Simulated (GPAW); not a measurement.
# TiSe2: optical spectrum from first principles

Aim: the dielectric function of TiSe2, and the optical constants that follow from it. The cell comes from an older database entry, whose edges can differ from later determinations, mostly by under a per cent.

Calculated with GPAW 26.7.0; DFT, PBE, plane-wave PAW (GPAW data sets), scalar-relativistic, RPA, optical limit.

**1. The starting structure**

It takes space group P-3m1 (No. 164, trigonal). The conventional cell has a = 3.536 Å, b = 3.536 Å, c = 6.004 Å, α = 90.00°, β = 90.00°, γ = 120.00°. Nearest to Se lie 3 Ti at 2.55 Å. Nearest to Ti lie 6 Se at 2.55 Å. Farther neighbours and most contacts between anions are not listed.

As a file:

```xyz
3
Lattice="3.5360 0.0000 0.0000 -1.7680 3.0623 0.0000 0.0000 0.0000 6.0040" Properties=species:S:1:pos:R:3 pbc="T T T"
Se    1.7680    1.0208    4.4718
Se    0.0000    2.0415    1.5322
Ti    0.0000    0.0000    0.0000
```

**2. Bands for the response**

At the fixed density, many empty bands are solved on the mesh of the response, since the spectrum sums over them.

This step: DFT, PBE, plane-wave PAW (GPAW data sets), scalar-relativistic, bands at fixed density (GPAW 26.7.0).

nscf.py reads:

```python
from ase.dft.bandgap import bandgap
from gpaw import GPAW, FermiDirac

calc = GPAW('gs.gpw').fixed_density(kpts={'size': (12, 12, 5), 'gamma': True}, nbands=66, convergence={'bands': 60},
                                    occupations=FermiDirac(0.05), txt='nscf.txt')
print('gap (eV)', bandgap(calc, output=None)[0])
print('direct gap (eV)', bandgap(calc, direct=True, output=None)[0])
print('top band over the Fermi level (eV)', min(calc.get_eigenvalues(kpt=k)[59] for k in range(len(calc.get_ibz_k_points()))) - calc.get_fermi_level())
calc.write('full.gpw', mode='all')
```

Command:

```bash
> OMP_NUM_THREADS=1 python nscf.py
```

Numbers of over 12 decimals in the logs are rounded to 6 here.

The log of the run:

```text
Diagonalizing LCAO Hamiltonian
Converting LCAO to pw mode
convergence criteria:
- Maximum integral of absolute [eigenst]ate change: 4e-08 eV^2 / valence electron
maximum number of iterations: 150

SCF iterations
|iter     |      energy | eigst |  dens |
|iter:   1||             | +3.76 |       |
|iter:   2||             | +2.52 |       |
|iter:   3||             | +1.29 |       |
|iter:   4||             | +0.03 |       |
|iter:   5||             | -0.86 |       |
|iter:   6||             | -1.72 |       |
|iter:   7||             | -2.39 |       |
|iter:   8||             | -3.19 |       |
|iter:   9||             | -3.84 |       |
|iter:  10||             | -4.55 |       |
|iter:  11||             | -5.31 |       |
|iter:  12||             | -5.80 |       |
|iter:  13||             | -6.27 |       |
|iter:  14||             | -6.67 |       |
|iter:  15||             | -7.05 |       |
|iter:  16||             | -7.37 |       |
|iter:  17||             | -7.64c|       |
SCF steps: 17
  __  _  _
 | _ |_)|_||  |
 |__||  | ||/\| - 26.7.0

Versions:
  Python: 3.12.14
  ASE:    3.29.0
  Numpy:  2.5.5
  Scipy:  1.18.1
  Libxc:  7.0.0

Input parameters:
  mode=PW(ecut=500.0),
  convergence={'bands': 60},
  gpts=array([20, 20, 32]),
  kpts=MonkhorstPack(size=(12, 12, 5), gamma=True),
  maxiter=150,
  nbands=66,
  occupations=Occupations(name='fermi-dirac', width=0.05, fixmagmom=False),
  parallel={},
  xc=XC(name='PBE')

--- standard output ---
gap (eV) 0.0
direct gap (eV) 0.0
top band over the Fermi level (eV) 35.262718
```

Wall time 3.4 min (1 thread of Arm Neoverse V1, shared host); peak memory 0.32 GiB.

**3. Dielectric function, RPA**

Local fields let the induced charge screen the field inside the cell, which as a rule lowers ε, most along directions where the density is uneven.

This step: DFT, PBE, plane-wave PAW (GPAW data sets), scalar-relativistic, RPA, optical limit (GPAW 26.7.0).

df.py reads:

```python
from gpaw.response.df import DielectricFunction

df = DielectricFunction('full.gpw', frequencies={'type': 'nonlinear', 'domega0': 0.03, 'omega2': 8},
                        ecut=50,
                        eta=0.15,
                        nbands=60,
                        rate=0.05,
                        txt='df.txt')
for direction in ['x', 'z']:
    df.get_dielectric_function(xc='RPA', direction=direction, filename=f'df_{direction}.csv')
```

Command:

```bash
> OMP_NUM_THREADS=1 python df.py
```

The log of the run:

```text
Using integrator: PointIntegrator
NonLinearFrequencyDescriptor(from 0.000 to 99.342 eV, 540 points)
Nonperiodic BCs:  [False False False]
Using integrator: PointIntegrator
NonLinearFrequencyDescriptor(from 0.000 to 99.342 eV, 540 points)
Nonperiodic BCs:  [False False False]
Using integrator: PointIntegrator

Calculating chi0 body with:
    Ground state adapter containing:
    Number of spins: 1
    Number of kpoints: 720
    Number of irreducible kpoints: 81
    Number of completely occupied states: 9
    Number of partially occupied states: 15

    Linear response parametrization:
    q_c: [0.0, 0.0, 0.0]
    Number of frequency points: 540
    Planewave cutoff: 50.0
    Number of bands: 60
    Number of planewaves: 43
    Broadening (eta): 0.15

Integrating chi0 body.

Symmetries of q_c:
    Direct symmetries (Uq -> q): 12
    Indirect symmetries (TUq -> q): 0
In total 12 allowed symmetries.

81 groups of equivalent kpoints. 88.75% reduction.

Integral kind: spectral function

Calculating chi0 optical extensions with:
    Ground state adapter containing:
    Number of spins: 1
    Number of kpoints: 720
    Number of irreducible kpoints: 81
    Number of completely occupied states: 9
    Number of partially occupied states: 15

    Linear response parametrization:
    Number of frequency points: 540
    Planewave cutoff: 50.0
    Number of bands: 60
    Number of planewaves: 43
    Broadening (eta): 0.15
Integrating chi0 head and wings.

Symmetries of q_c:
    Direct symmetries (Uq -> q): 12
    Indirect symmetries (TUq -> q): 0
In total 12 allowed symmetries.

81 groups of equivalent kpoints. 88.75% reduction.

Integral kind: spectral function wings

Calculating drude chi0 with:
    Number of frequency points:540
    Plasma frequency decay rate: 0.05 eV

    Ground state adapter containing:
    Number of spins: 1
    Number of kpoints: 720
    Number of irreducible kpoints: 81
    Number of completely occupied states: 9
    Number of partially occupied states: 15

Symmetries of q_c:
    Direct symmetries (Uq -> q): 12
    Indirect symmetries (TUq -> q): 0
In total 12 allowed symmetries.

81 groups of equivalent kpoints. 88.75% reduction.

Integral kind: intraband
Plasma frequency:
[[1.64+0.j 0.  +0.j 0.  +0.j]
 [0.  +0.j 1.64+0.j 0.  +0.j]
 [0.  +0.j 0.  +0.j 0.83-0.j]]
```

The job ended after 33 s (1 thread; peak memory 0.28 GiB).

The Im ε has structure finer than the step of the table below, so its rows give means over 0.5 eV, whole bins alone (the curve runs from 0.305 to 14.0 eV). Peaks (eV: height): E ∥ x 1.25: 25.8; E ∥ z 0.59: 4.86, 1.14: 5.71, 3.34: 5.32, 5.03: 5.34, 8.45: 7.04.

Sum at mesh points, not converged in k. Im ε against photon energy; means over each step:

```tsv
photon energy (eV)	E ∥ x	E ∥ z
1.0	23.5	4.92
1.5	20.3	5.11
2.0	10.1	4.29
2.5	8.12	3.59
3.0	8.67	4.36
3.5	9.47	4.88
4.0	9.32	4.76
4.5	8.35	4.96
5.0	6.52	5.20
5.5	5.14	4.68
6.0	3.73	3.86
6.5	2.41	3.75
7.0	2.16	3.53
7.5	2.49	3.88
8.0	3.53	5.04
8.5	4.03	6.63
9.0	4.25	5.69
9.5	4.00	4.49
10.0	2.93	3.08
10.5	2.67	3.00
11.0	2.60	2.88
11.5	2.33	2.61
12.0	1.99	2.24
12.5	1.67	2.04
13.0	1.69	2.09
13.5	1.55	2.00
```

Values under 1 per cm are given as 1; sum at mesh points, not converged in k. Absorption coefficient against photon energy:

```tsv
photon energy (eV)	E ∥ x (1/cm)	E ∥ z (1/cm)
0.492	55177	33597
1.010	2.4e5	81929
1.486	5.0e5	1.5e5
1.985	4.1e5	1.6e5
2.508	4.0e5	1.7e5
3.018	4.9e5	2.5e5
3.510	6.5e5	3.6e5
3.980	8.0e5	4.1e5
4.516	9.5e5	4.9e5
4.981	1.0e6	6.0e5
5.515	1.0e6	6.8e5
6.021	1.0e6	6.6e5
6.494	8.3e5	6.7e5
6.985	6.4e5	6.7e5
7.496	6.0e5	6.8e5
8.026	8.7e5	9.4e5
8.516	1.0e6	1.5e6
9.023	1.3e6	1.6e6
9.483	1.5e6	1.7e6
10.026	1.4e6	1.4e6
10.519	1.3e6	1.4e6
11.029	1.4e6	1.4e6
11.479	1.5e6	1.5e6
12.023	1.4e6	1.4e6
12.504	1.3e6	1.4e6
13.000	1.4e6	1.4e6
13.512	1.4e6	1.5e6
```

Sum at mesh points, not converged in k. Table of loss function −Im 1/ε at q → 0 by energy loss; read off at these points:

```tsv
energy loss (eV)	E ∥ x	E ∥ z
0.50	0.0178	0.0391
1.00	0.0277	0.0455
1.50	0.0463	0.0795
2.00	0.0982	0.0791
2.50	0.103	0.0743
3.00	0.0941	0.0764
3.50	0.0955	0.108
4.00	0.103	0.106
4.50	0.121	0.115
5.00	0.145	0.132
5.50	0.180	0.175
6.00	0.218	0.201
6.50	0.384	0.172
6.76	0.488	0.188
7.00	0.421	0.189
7.50	0.279	0.153
8.00	0.223	0.134
8.50	0.228	0.135
9.00	0.235	0.174
9.50	0.237	0.200
10.00	0.319	0.302
10.50	0.370	0.325
11.00	0.374	0.342
11.50	0.392	0.360
12.00	0.452	0.428
12.50	0.555	0.472
13.00	0.549	0.473
13.50	0.601	0.474
```

The reflectivity at normal incidence has structure finer than the step of the table below, so its rows give means over 0.5 eV, whole bins alone (the curve runs from 0.305 to 14.0 eV). Peaks (eV: height): E ∥ x 1.49: 55.3, 5.97: 41.2, 9.62: 34.1; E ∥ z 1.08: 29.5, 3.30: 25.5, 6.55: 19.9, 9.55: 38.1, 11.63: 29.3, 13.77: 28.2.

Sum at mesh points, not converged in k. Reflectivity at normal incidence against photon energy; means over each step:

```tsv
photon energy (eV)	E ∥ x (%)	E ∥ z (%)
1.0	51.7	28.5
1.5	53.1	26.0
2.0	39.6	23.4
2.5	32.8	21.7
3.0	33.8	23.9
3.5	36.4	23.9
4.0	38.1	23.4
4.5	40.3	23.7
5.0	40.5	24.4
5.5	38.2	23.1
6.0	39.2	19.8
6.5	27.7	19.0
7.0	15.4	18.1
7.5	13.7	19.5
8.0	18.9	23.8
8.5	22.6	31.4
9.0	26.5	33.6
9.5	32.2	36.9
10.0	30.0	31.1
10.5	26.7	26.6
11.0	27.6	27.0
11.5	29.3	28.7
12.0	29.3	26.5
12.5	27.2	25.0
13.0	24.7	23.3
13.5	25.4	26.7
```

Sum at mesh points, not converged in k. Im ε, E ∥ x against photon energy; read off at these points:

```tsv
photon energy (eV)	without local fields	with local fields
0.50	11.1	10.9
1.00	23.5	22.5
1.21	26.7	25.7
1.25	26.6	25.8
1.50	21.7	21.6
2.00	9.77	9.89
2.50	7.96	7.84
3.00	8.81	8.47
3.50	10.0	9.38
3.64	10.3	9.58
4.00	10.2	9.42
4.50	8.53	8.25
5.00	6.59	6.60
5.50	5.22	5.24
6.00	3.68	3.69
6.50	2.52	2.47
7.00	2.24	2.18
7.50	2.58	2.43
8.00	4.00	3.60
8.50	4.75	3.98
9.00	5.12	4.24
9.28	5.51	4.47
9.50	4.89	4.08
10.00	3.88	3.00
10.50	3.83	2.66
11.00	3.67	2.59
11.50	2.95	2.33
12.00	2.38	1.98
12.50	2.02	1.62
13.00	2.15	1.75
13.50	1.81	1.55
```

From ε follow the optical constants at some laser and lamp lines:

```tsv
wavelength (nm)	n x	k x	R (%) x	1/α x	n z	k z	R (%) z	1/α z
1550	5.06	2.262	51.6	55 nm	3.04	0.690	27.6	179 nm
1064	4.54	2.802	52.9	30 nm	2.97	0.954	28.8	89 nm
532	2.40	1.687	33.4	25 nm	2.42	0.748	21.0	57 nm
450	2.64	1.635	33.7	22 nm	2.59	0.764	23.1	47 nm
405	2.65	1.630	33.6	20 nm	2.62	0.845	24.1	38 nm
248	1.63	2.025	40.8	9.7 nm	2.21	1.197	24.7	16 nm
193	0.99	1.293	29.6	12 nm	1.95	0.973	19.2	16 nm
```

A polished face would reflect 29 % of daylight and look grey (CIE x = 0.324, y = 0.329 under D65).

**4. Outcome**

At this level (PBE, RPA) TiSe2 is a metal. The mesh is too coarse to trust the carriers' weight, the reflectivity or the colour to better than tens of per cent. A polished face would reflect 29 % of daylight and look grey (CIE x = 0.324, y = 0.329 under D65). The carriers' damping of 0.05 eV is typed, not computed; it shapes the response at the lowest energies. The run has no spin polarisation; magnetic order or correlation, untested here, could change the spectrum. In this version of GPAW the matrix elements of the optical limit are incomplete, which can lower ε − 1 by up to a tenth where first-row anions or d states rule, and shift it by more in d metals. GPAW's carrier term has the form −ωp²/(ω + i·rate)², which damps like twice the rate and fails at low energy, so the curves leave the lowest energies out. The sum runs over mesh points 0.21 Å⁻¹ apart with no interpolation, so peaks are partly noise of the mesh, and the Drude plasma energy, a sum over the Fermi surface, isn't converged.

[Machine, clock and banner lines and Python warnings are left out of the logs.]

[Logs are printed without paths, hosts, clocks, repeated set-up lines and the standing remarks that a program may print on its own settings, such as how far it seeks lower states.]

[Hosts, paths, dates, database ids (printed as entryN), source tags and the programs' standing remarks are cut or masked in the printed files.]
